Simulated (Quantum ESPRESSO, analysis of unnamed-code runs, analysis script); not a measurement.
Entries from a set of simulations; values are calculated unless marked as measured.

**Where V_O puts its levels in Li2O (Fm-3m) (Quantum ESPRESSO)**

The cell holds 80 atoms: 54 Li and 26 O. Cell: a = 9.821 Å, b = 9.821 Å, c = 9.821 Å, α = 60.0°, β = 60.0°, γ = 60.0°. It derives from Li2O (space group Fm-3m). Nearest the centre at fractional (0.667, 0.333, 0.667): Li40 at 2.33 Å, Li62 at 2.33 Å, Li34 at 2.33 Å, Li68 at 2.33 Å, Li44 at 2.34 Å, Li31 at 2.34 Å, Li58 at 2.35 Å, Li71 at 2.35 Å. The cell carries charge +2.

```
method                                                                                                     : Quantum ESPRESSO plane-wave DFT, PBEsol, GBRV 1.5 PBEsol potentials; relaxation of all atoms of a defect supercell at fixed charge in a uniform background (and 2 further levels or steps)
program                                                                                                    : Quantum ESPRESSO 7.5 and analysis script
settings of one run                                                                                        : k points one point (1/4, 1/4, 1/4), cutoff 544.228 eV, 162 bands, potential files Li: li_pbesol_v1.4.uspp.F.UPF, O: o_pbesol_v1.2.uspp.F.UPF, valence Li: 3.0, O: 6.0 e, potential kinds Li: us, O: us, strain 0.0105 linear, eps taken at zero strain, pp set GBRV 1.5 PBEsol, ecut scale 0.9, cell from relaxed with Quantum ESPRESSO at this level in an earlier run
cost                                                                                                       : 3 runs, 4.7 min in all on 8 MPI ranks of Arm Neoverse V1, shared host (the runs of this entry)
notes                                                                                                      : The cell carries charge +2 in a uniform background. What this leaves open: one k-point off the zone centre stands for the whole zone; PBEsol makes the gap too small and tends to spread out bound carriers.
gap of the host                                                                                            : 4.83 eV
level (plus 2/plus 1)                                                                                      : 1.30 eV above the valence top
level (plus 1/0)                                                                                           : 2.54 eV above the valence top
formation energy at charge plus 2, Fermi level at the valence top, the exchanged atoms from their elements : 2.66 eV
formation energy at charge plus 1, Fermi level at the valence top, the exchanged atoms from their elements : 3.96 eV
formation energy at charge 0, Fermi level at the valence top, the exchanged atoms from their elements      : 6.50 eV
```

With Quantum ESPRESSO, V_O has (+2/+1) at 1.30 and (+1/0) at 2.54 eV above the valence top, in a gap of 4.83 eV (charges 0 to +2 were run). The largest correction, 0.857 eV at charge +2, is 1.280 eV from the point charge and -0.423 eV from the shift.

[Logs are printed without paths, hosts, clocks, repeated set-up lines and the standing remarks that a program may print on its own settings, such as how far it seeks lower states.]

[Hosts, paths, dates, database ids (printed as entryN), source tags and the programs' standing remarks are cut or masked in the printed files.]
